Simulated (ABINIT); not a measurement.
# Converging GW for AlPO4 (P6_3mc) in ABINIT, part 2 of 2

What does each rung of G0W0 on AlPO4 (P6_3mc) cost, and what does it buy?

ABINIT 10.8.3; LDA and many-body steps on it, plane waves. Known limits of the many-body steps: not at the basis limit; coarse k mesh.

So far. Step 3 (Screening, 3×3×2 mesh, 121 bands, screening to 68.6 eV): Local fields lower ε∞ by 7 %. On a Γ-centred mesh this coarse the value itself is usually too large, while a short band sum pulls it down. Step 4 (121 bands, 68.6 eV): The gap on the mesh goes from 5.34 eV to 8.33 eV, a correction of +2.99 eV.

### Step 6. 168 bands, 90.6 eV

This step: G0W0 on LDA, plane waves, norm-conserving pseudopotentials.

Input file run.abi:

```
acell 3*1.0 Angstrom
rprim 
  5.286038595291 -0.000000000023 0.000000000000
  -2.643019297626 4.577843708919 0.000000000000
  0.000000000000 0.000000000000 8.629421130000
ntypat 3
znucl 13 15 8
natom 12
typat 1 1 2 2 3 3 3 3 3 3 3 3
xred 
  0.333333333333 0.666666666667 0.061953480000
  0.666666666667 0.333333333333 0.561953480000
  0.666666666667 0.333333333333 0.936991050000
  0.333333333333 0.666666666667 0.436991050000
  0.021461586667 0.510730793333 0.495434450000
  0.510730793333 0.021461586667 0.995434450000
  0.978538413333 0.489269206667 0.995434450000
  0.333333333333 0.666666666667 0.261550200000
  0.666666666667 0.333333333333 0.761550200000
  0.489269206667 0.510730793333 0.495434450000
  0.489269206667 0.978538413333 0.495434450000
  0.510730793333 0.489269206667 0.995434450000
pp_dirpath "pseudos"
pseudos "Al.upf, P.upf, O.upf"
ecut 36
ngkpt 3 3 2
nshiftk 1
shiftk 0 0 0
kptopt 1
chksymbreak 0
istwfk *1
occopt 1
irdwfk 1
optdriver 4
nband 168
gwcalctyp 0
ecutsigx 36
symsigma 1
nkptgw 2
kptgw 
  0.0000000000 0.0000000000 0.0000000000
  0.0000000000 0.0000000000 0.5000000000
bdgw 
  31 34
  31 34
ecuteps 3.33
irdscr 1
ppmodel 1
indata_prefix "in"
outdata_prefix "out"
tmpdata_prefix "tmp"
```

Run with:

```console
$ OMP_NUM_THREADS=1 mpirun -n 8 abinit run.abi > log
```

Numbers of over 12 decimals in the logs are rounded to 6 here.

Log:

```text
.Version 10.8.3 of ABINIT. v10.8.2 released Aug 2026.

 Symmetries : space group P6_3 m c (#186); Bravais hP (primitive hexag.)
[... echo of the input left out ...]
== DATASET  1 ==================================================================
-   mpi_nproc: 8, omp_nthreads: 1 (-1 if OMP is not activated)

--- !DatasetInfo
iteration_state: {dtset: 1, }
dimensions: {natom: 12, nkpt: 6, mband: 168, nsppol: 1, nspinor: 1, nspden: 1, mpw: 14624, }
cutoff_energies: {ecut:  36.0, pawecutdg:  -1.0, }
electrons: {nelect:   6.40000000E+01, charge:   0.00000000E+00, occopt:   1.00000000E+00, tsmear:   1.00000000E-02, }

 SIGMA: Calculation of the GW corrections

 Based on a program developped by R.W. Godby, V. Olevano, G. Onida, and L. Reining.
 Incorporated in ABINIT by V. Olevano, G.-M. Rignanese, and M. Torrent.
.Using double precision arithmetic ; gwpc =  8

[... cell and pseudopotentials left out ...]
--------------------------------------------------------------------------------

 ==== K-mesh for the wavefunctions ====
 Number of points in the irreducible wedge :     6
[... list of points left out ...]
 Together with 12 symmetry operations and time-reversal symmetry
 yields    18 points in the full Brillouin Zone.

 ==== Q-mesh for screening function ====
 Number of points in the irreducible wedge :     6
[... list of points left out ...]
 Together with 12 symmetry operations and time-reversal symmetry
 yields    18 points in the full Brillouin Zone.

 vcoul_init : cutoff-mode = AUXILIARY_FUNCTION
 q-points for optical limit:   1
     1)      0.000010    0.000020    0.000030
 setmesh: FFT mesh size selected  =    48x   48x   90
          total number of points  =       207360

 Number of electrons calculated from density =   64.0000; Expected =   64.0000
[...]
number of omega for Sigma on real axis              0
 max omega for Sigma on real axis  [eV]           0.00
 zcut for avoiding poles [eV]                     0.10

 EPSILON^-1 parameters (SCR file):
 dimension of the eps^-1 matrix on file            391
 dimension of the eps^-1 matrix used               391
 number of plane-waves for wavefunctions         14547
 number of bands                                   168
 number of q-points in IBZ                           6
 number of frequencies                               2
 number of real frequencies                          1
 number of imag frequencies                          1

 matrix elements of self-energy operator (all in [eV])

 Perturbative Calculation

--- !SelfEnergy_ee
iteration_state: {dtset: 1, }
kpoint     : [   0.000,    0.000,    0.000, ]
spin       : 1
KS_gap     :    5.343
QP_gap     :    8.253
Delta_QP_KS:    2.910
data: !SigmaeeData |
     Band     E0 <VxcDFT>   SigX SigC(E0)      Z dSigC/dE  Sig(E)    E-E0       E
       31  -1.641 -20.050 -25.868   4.065   0.822  -0.217 -21.490  -1.441  -3.082
       32  -1.636 -20.063 -25.878   4.064   0.822  -0.217 -21.502  -1.438  -3.074
       33   3.708  -8.016  -4.059  -2.312   0.895  -0.118  -6.544   1.472   5.179
[...]
--- !SelfEnergy_ee
iteration_state: {dtset: 1, }
kpoint     : [   0.000,    0.000,    0.500, ]
spin       : 1
KS_gap     :    6.064
QP_gap     :    9.050
Delta_QP_KS:    2.987
data: !SigmaeeData |
     Band     E0 <VxcDFT>   SigX SigC(E0)      Z dSigC/dE  Sig(E)    E-E0       E
[...]
33   4.425  -8.299  -4.289  -2.277   0.892  -0.121  -6.752   1.547   5.972
       34   4.425  -8.299  -4.289  -2.277   0.892  -0.121  -6.752   1.547   5.972

== END DATASET(S) ==============================================================
================================================================================

 -outvars: echo values of variables after computation  --------
           etotal      0.0000000000E+00
            nband         168
             nkpt           6
          spgroup         186
 [... the other variables as echoed above ...]

 Calculation completed.
```

Wall time 13 s (8 MPI ranks of Arm Neoverse V1, shared host); peak memory 2.5 GiB; 1.8 min of CPU time.

Numbers from this step:

| Property | Result |
| --- | --- |
| G0W0 gap on the points computed | 8.253 eV |
| starting gap on the mesh | 5.343 eV |
| k of the valence top | 0, 0, 0 |
| k of the conduction bottom | 0, 0, 0 |
| Z at the valence top | 0.822 |
| Z at the conduction bottom | 0.895 |
| least direct G0W0 gap on the computed points | 8.253 eV |

Against G0W0 in ABINIT (3×3×2 mesh, 121 bands, screening to 68.6 eV, Godby-Needs plasmon pole), the gap moves by −0.078 eV.

### Step 7. Screening, 3×3×2 mesh, 242 bands, screening to 120.8 eV

This step: RPA screening on LDA, plane waves, norm-conserving pseudopotentials.

run.abi: that of step 6 with these lines changed.

```diff
@@ -33,17 +33,8 @@
 irdwfk 1
-optdriver 4
-nband 168
-gwcalctyp 0
-ecutsigx 36
-symsigma 1
-nkptgw 2
-kptgw 
-  0.0000000000 0.0000000000 0.0000000000
-  0.0000000000 0.0000000000 0.5000000000
-bdgw 
-  31 34
-  31 34
-ecuteps 3.33
-irdscr 1
-ppmodel 1
+optdriver 3
+nband 242
+ecuteps 4.44
+inclvkb 2
+awtr 1
+symchi 1
 indata_prefix "in"
```

Log:

```text
.Version 10.8.3 of ABINIT. v10.8.2 released Aug 2026.

 Symmetries : space group P6_3 m c (#186); Bravais hP (primitive hexag.)
[... echo of the input left out ...]
== DATASET  1 ==================================================================
-   mpi_nproc: 8, omp_nthreads: 1 (-1 if OMP is not activated)

--- !DatasetInfo
iteration_state: {dtset: 1, }
dimensions: {natom: 12, nkpt: 6, mband: 242, nsppol: 1, nspinor: 1, nspden: 1, mpw: 14624, }
cutoff_energies: {ecut:  36.0, pawecutdg:  -1.0, }
[...]
--------------------------------------------------------------------------------
[... chi0 elements left out ...]
 For q-point:  0.000010 0.000020 0.000030
  dielectric constant =   1.9538
  dielectric constant without local fields =   2.1341

  Average fulfillment of the sum rule on Im[epsilon] for q-point    1 :     60.66  [%]
[... wings left out ...]
  q-point number  2        q = ( 0.333333, 0.000000, 0.000000) [r.l.u.]
--------------------------------------------------------------------------------
[... chi0 elements left out ...]
  Average fulfillment of the sum rule on Im[epsilon] for q-point    2 :     64.50  [%]

 [... 4 further q-points ...]
```

Run time: 3.6 min. Hardware: 8 MPI ranks; peak memory 5.5 GiB; 29 min of CPU time.

Numbers from this step:

```
ε∞ with local fields, on this mesh, along the program's q direction : 1.954
the same without local fields                                       : 2.134
plasma frequency                                                    : 20.56 eV
plane waves in the screening matrix                                 : 627
```

### Step 8. 242 bands, 120.8 eV

This step: G0W0 on LDA, plane waves, norm-conserving pseudopotentials.

run.abi: that of step 7 with these lines changed.

```diff
@@ -33,8 +33,17 @@
 irdwfk 1
-optdriver 3
+optdriver 4
 nband 242
+gwcalctyp 0
+ecutsigx 36
+symsigma 1
+nkptgw 2
+kptgw 
+  0.0000000000 0.0000000000 0.0000000000
+  0.0000000000 0.0000000000 0.5000000000
+bdgw 
+  31 34
+  31 34
 ecuteps 4.44
-inclvkb 2
-awtr 1
-symchi 1
+irdscr 1
+ppmodel 1
 indata_prefix "in"
```

Log:

```text
.Version 10.8.3 of ABINIT. v10.8.2 released Aug 2026.

 Symmetries : space group P6_3 m c (#186); Bravais hP (primitive hexag.)
[... echo of the input left out ...]
== DATASET  1 ==================================================================
-   mpi_nproc: 8, omp_nthreads: 1 (-1 if OMP is not activated)

--- !DatasetInfo
iteration_state: {dtset: 1, }
dimensions: {natom: 12, nkpt: 6, mband: 242, nsppol: 1, nspinor: 1, nspden: 1, mpw: 14624, }
cutoff_energies: {ecut:  36.0, pawecutdg:  -1.0, }
[...]
Band     E0 <VxcDFT>   SigX SigC(E0)      Z dSigC/dE  Sig(E)    E-E0       E
[...]
33   4.425  -8.299  -4.289  -2.328   0.891  -0.123  -6.800   1.499   5.924
       34   4.425  -8.299  -4.289  -2.328   0.891  -0.123  -6.800   1.499   5.924

== END DATASET(S) ==============================================================
================================================================================

 -outvars: echo values of variables after computation  --------
           etotal      0.0000000000E+00
            nband         242
             nkpt           6
          spgroup         186
 [... the other variables as echoed above ...]

 Calculation completed.
```

Elapsed: 33 s, on 8 MPI ranks; peak memory 3.8 GiB.

This step gave:

```
G0W0 gap on the points computed              : 8.316 eV
starting gap on the mesh                     : 5.343 eV
k of the valence top                         : 0, 0, 0
k of the conduction bottom                   : 0, 0, 0
least direct G0W0 gap on the computed points : 8.316 eV
```

Against G0W0 in ABINIT (3×3×2 mesh, 168 bands, screening to 90.6 eV, Godby-Needs plasmon pole), the gap moves by +0.063 eV.

### Step 9. Screening, 3×3×2 mesh, 344 bands, screening to 157 eV

This step: RPA screening on LDA, plane waves, norm-conserving pseudopotentials.

run.abi: that of step 8 with these lines changed.

```diff
@@ -33,17 +33,8 @@
 irdwfk 1
-optdriver 4
-nband 242
-gwcalctyp 0
-ecutsigx 36
-symsigma 1
-nkptgw 2
-kptgw 
-  0.0000000000 0.0000000000 0.0000000000
-  0.0000000000 0.0000000000 0.5000000000
-bdgw 
-  31 34
-  31 34
-ecuteps 4.44
-irdscr 1
-ppmodel 1
+optdriver 3
+nband 344
+ecuteps 5.77
+inclvkb 2
+awtr 1
+symchi 1
 indata_prefix "in"
```

Log:

```text
.Version 10.8.3 of ABINIT. v10.8.2 released Aug 2026.

 Symmetries : space group P6_3 m c (#186); Bravais hP (primitive hexag.)
[... echo of the input left out ...]
== DATASET  1 ==================================================================
-   mpi_nproc: 8, omp_nthreads: 1 (-1 if OMP is not activated)

--- !DatasetInfo
iteration_state: {dtset: 1, }
dimensions: {natom: 12, nkpt: 6, mband: 344, nsppol: 1, nspinor: 1, nspden: 1, mpw: 14624, }
cutoff_energies: {ecut:  36.0, pawecutdg:  -1.0, }
[...]
--------------------------------------------------------------------------------
[... chi0 elements left out ...]
 For q-point:  0.000010 0.000020 0.000030
  dielectric constant =   1.9490
  dielectric constant without local fields =   2.1396

  Average fulfillment of the sum rule on Im[epsilon] for q-point    1 :     69.03  [%]
[... wings left out ...]
  q-point number  2        q = ( 0.333333, 0.000000, 0.000000) [r.l.u.]
--------------------------------------------------------------------------------
[... chi0 elements left out ...]
  Average fulfillment of the sum rule on Im[epsilon] for q-point    2 :     72.24  [%]

 [... 4 further q-points ...]
```

Wall time 7.1 min (8 MPI ranks); peak memory 7.4 GiB.

Numbers from this step:

* ε∞ with local fields, on this mesh, along the program's q direction: 1.949
* the same without local fields: 2.140
* plasma frequency: 20.56 eV
* plane waves in the screening matrix: 941

### Step 10. 344 bands, 157 eV

This step: G0W0 on LDA, plane waves, norm-conserving pseudopotentials.

run.abi: that of step 9 with these lines changed.

```diff
@@ -33,8 +33,17 @@
 irdwfk 1
-optdriver 3
+optdriver 4
 nband 344
+gwcalctyp 0
+ecutsigx 36
+symsigma 1
+nkptgw 2
+kptgw 
+  0.0000000000 0.0000000000 0.0000000000
+  0.0000000000 0.0000000000 0.5000000000
+bdgw 
+  31 34
+  31 34
 ecuteps 5.77
-inclvkb 2
-awtr 1
-symchi 1
+irdscr 1
+ppmodel 1
 indata_prefix "in"
```

Log:

```text
.Version 10.8.3 of ABINIT. v10.8.2 released Aug 2026.

 Symmetries : space group P6_3 m c (#186); Bravais hP (primitive hexag.)
[... echo of the input left out ...]
== DATASET  1 ==================================================================
-   mpi_nproc: 8, omp_nthreads: 1 (-1 if OMP is not activated)

--- !DatasetInfo
iteration_state: {dtset: 1, }
dimensions: {natom: 12, nkpt: 6, mband: 344, nsppol: 1, nspinor: 1, nspden: 1, mpw: 14624, }
cutoff_energies: {ecut:  36.0, pawecutdg:  -1.0, }
[...]
Band     E0 <VxcDFT>   SigX SigC(E0)      Z dSigC/dE  Sig(E)    E-E0       E
[...]
33   4.425  -8.299  -4.289  -2.364   0.889  -0.124  -6.835   1.464   5.890
       34   4.425  -8.299  -4.289  -2.364   0.889  -0.124  -6.835   1.464   5.890

== END DATASET(S) ==============================================================
================================================================================

 -outvars: echo values of variables after computation  --------
           etotal      0.0000000000E+00
            nband         344
             nkpt           6
          spgroup         186
 [... the other variables as echoed above ...]

 Calculation completed.
```

Wall time 91 s (8 MPI ranks); peak memory 6.8 GiB; 12 min of CPU time.

Numbers from this step:

| Item | Value |
| --- | --- |
| G0W0 gap on the points computed | 8.397 eV |
| starting gap on the mesh | 5.343 eV |
| k of the valence top | 0, 0, 0 |
| k of the conduction bottom | 0, 0, 0 |
| least direct G0W0 gap on the computed points | 8.397 eV |

Against G0W0 in ABINIT (3×3×2 mesh, 242 bands, screening to 120.8 eV, Godby-Needs plasmon pole), the gap moves by +0.081 eV.

### Step 11. Screening, 3×3×2 mesh, 485 bands, screening to 201.4 eV

This step: RPA screening on LDA, plane waves, norm-conserving pseudopotentials.

run.abi: that of step 10 with these lines changed.

```diff
@@ -33,17 +33,8 @@
 irdwfk 1
-optdriver 4
-nband 344
-gwcalctyp 0
-ecutsigx 36
-symsigma 1
-nkptgw 2
-kptgw 
-  0.0000000000 0.0000000000 0.0000000000
-  0.0000000000 0.0000000000 0.5000000000
-bdgw 
-  31 34
-  31 34
-ecuteps 5.77
-irdscr 1
-ppmodel 1
+optdriver 3
+nband 485
+ecuteps 7.4
+inclvkb 2
+awtr 1
+symchi 1
 indata_prefix "in"
```

Log:

```text
.Version 10.8.3 of ABINIT. v10.8.2 released Aug 2026.

 Symmetries : space group P6_3 m c (#186); Bravais hP (primitive hexag.)
[... echo of the input left out ...]
== DATASET  1 ==================================================================
-   mpi_nproc: 8, omp_nthreads: 1 (-1 if OMP is not activated)

--- !DatasetInfo
iteration_state: {dtset: 1, }
dimensions: {natom: 12, nkpt: 6, mband: 485, nsppol: 1, nspinor: 1, nspden: 1, mpw: 14624, }
cutoff_energies: {ecut:  36.0, pawecutdg:  -1.0, }
[...]
--------------------------------------------------------------------------------
[... chi0 elements left out ...]
 For q-point:  0.000010 0.000020 0.000030
  dielectric constant =   1.9467
  dielectric constant without local fields =   2.1422

  Average fulfillment of the sum rule on Im[epsilon] for q-point    1 :     76.63  [%]
[... wings left out ...]
  q-point number  2        q = ( 0.333333, 0.000000, 0.000000) [r.l.u.]
--------------------------------------------------------------------------------
[... chi0 elements left out ...]
  Average fulfillment of the sum rule on Im[epsilon] for q-point    2 :     79.16  [%]

 [... 4 further q-points ...]
```

Elapsed: 16 min, on 8 MPI ranks; peak memory 8.9 GiB.

This step gave:

| Quantity | Value |
| --- | --- |
| ε∞ with local fields, on this mesh, along the program's q direction | 1.947 |
| the same without local fields | 2.142 |
| plasma frequency | 20.56 eV |
| plane waves in the screening matrix | 1351 |

### Step 12. 485 bands, 201.4 eV

This step: G0W0 on LDA, plane waves, norm-conserving pseudopotentials.

run.abi: that of step 11 with these lines changed.

```diff
@@ -33,8 +33,17 @@
 irdwfk 1
-optdriver 3
+optdriver 4
 nband 485
+gwcalctyp 0
+ecutsigx 36
+symsigma 1
+nkptgw 2
+kptgw 
+  0.0000000000 0.0000000000 0.0000000000
+  0.0000000000 0.0000000000 0.5000000000
+bdgw 
+  31 34
+  31 34
 ecuteps 7.4
-inclvkb 2
-awtr 1
-symchi 1
+irdscr 1
+ppmodel 1
 indata_prefix "in"
```

Log:

```text
.Version 10.8.3 of ABINIT. v10.8.2 released Aug 2026.

 Symmetries : space group P6_3 m c (#186); Bravais hP (primitive hexag.)
[... echo of the input left out ...]
== DATASET  1 ==================================================================
-   mpi_nproc: 8, omp_nthreads: 1 (-1 if OMP is not activated)

--- !DatasetInfo
iteration_state: {dtset: 1, }
dimensions: {natom: 12, nkpt: 6, mband: 485, nsppol: 1, nspinor: 1, nspden: 1, mpw: 14624, }
cutoff_energies: {ecut:  36.0, pawecutdg:  -1.0, }
[...]
Band     E0 <VxcDFT>   SigX SigC(E0)      Z dSigC/dE  Sig(E)    E-E0       E
[...]
33   4.425  -8.299  -4.289  -2.403   0.889  -0.125  -6.871   1.428   5.854
       34   4.425  -8.299  -4.289  -2.403   0.889  -0.125  -6.871   1.428   5.854

== END DATASET(S) ==============================================================
================================================================================

 -outvars: echo values of variables after computation  --------
           etotal      0.0000000000E+00
            nband         485
             nkpt           6
          spgroup         186
 [... the other variables as echoed above ...]

 Calculation completed.
```

It took 4.2 min on 8 MPI ranks; peak memory 11 GiB; 33 min of CPU time.

Numbers from this step:

```yaml
g0w0_gap_on_the_points_computed: 8.484 eV
starting_gap_on_the_mesh: 5.343 eV
k_of_the_valence_top: 0, 0, 0
k_of_the_conduction_bottom: 0, 0, 0
least_direct_g0w0_gap_on_the_computed_points: 8.484 eV
```

Against G0W0 in ABINIT (3×3×2 mesh, 344 bands, screening to 157 eV, Godby-Needs plasmon pole), the gap moves by +0.087 eV.

### Step 13. Side by side

Times are wall times on 8 MPI ranks of Arm Neoverse V1, shared host, good to a factor of about two. A run's time includes the screening step that it read.

| run | mesh | bands | screening cutoff (eV) | DFT gap (eV) | gap on the mesh (eV) | direct (eV) | ε∞ used | time |
| --- | --- | --- | --- | --- | --- | --- | --- | --- |
| 121 bands, 68.6 eV | 3×3×2 | 121 | 68.6 | 5.343 | 8.331 | 8.331 | 1.96 | 81 s |
| 168 bands, 90.6 eV | 3×3×2 | 168 | 90.6 | 5.343 | 8.253 | 8.253 | 1.96 | 2.2 min |
| 242 bands, 120.8 eV | 3×3×2 | 242 | 120.8 | 5.343 | 8.316 | 8.316 | 1.95 | 4.2 min |
| 344 bands, 157 eV | 3×3×2 | 344 | 157 | 5.343 | 8.397 | 8.397 | 1.95 | 8.6 min |
| 485 bands, 201.4 eV | 3×3×2 | 485 | 201.4 | 5.343 | 8.484 | 8.484 | 1.95 | 20 min |

### Step 14. Results

| Quantity | Value |
| --- | --- |
| 121 bands, 68.6 eV | 8.331 eV |
| 168 bands, 90.6 eV | 8.253 eV |
| 242 bands, 120.8 eV | 8.316 eV |
| 344 bands, 157 eV | 8.397 eV |
| 485 bands, 201.4 eV | 8.484 eV |
| known limits | not at the basis limit; coarse k mesh |

What this shows: From the first rung to the last the gap moves by +0.15 eV for 15 times the time. The steps are not yet shrinking, so no limit is drawn. In the G0W0 runs levels were corrected at 2 k points alone, so a gap called «on the mesh» is the least over those, and an edge elsewhere would be missed. The 3×3×2 mesh is coarse for this cell, which bears on the long-range parts of exchange and screening.

[Paths, hosts, dates, memory and timing lines, banners, echoed tables and standing remarks are left out of the program output.]

[Logs are printed without paths, hosts, clocks, repeated set-up lines and the standing remarks that a program may print on its own settings, such as how far it seeks lower states.]

[Runs of the session that timed out or met a known fault of the program may be left out.]

[Hosts, paths, dates, database ids (printed as entryN), source tags and the programs' standing remarks are cut or masked in the printed files.]

[G0W0 gaps are taken among the corrected bands and points alone; a level outside them can change the order at an edge.]

[Where the unnamed code stands beside ABINIT at settings called matched, ABINIT's density can come from a denser mesh and the files from another edition; pairs whose starting gaps differed by over 0.03 eV were left out, so agreement reads better than it is.]
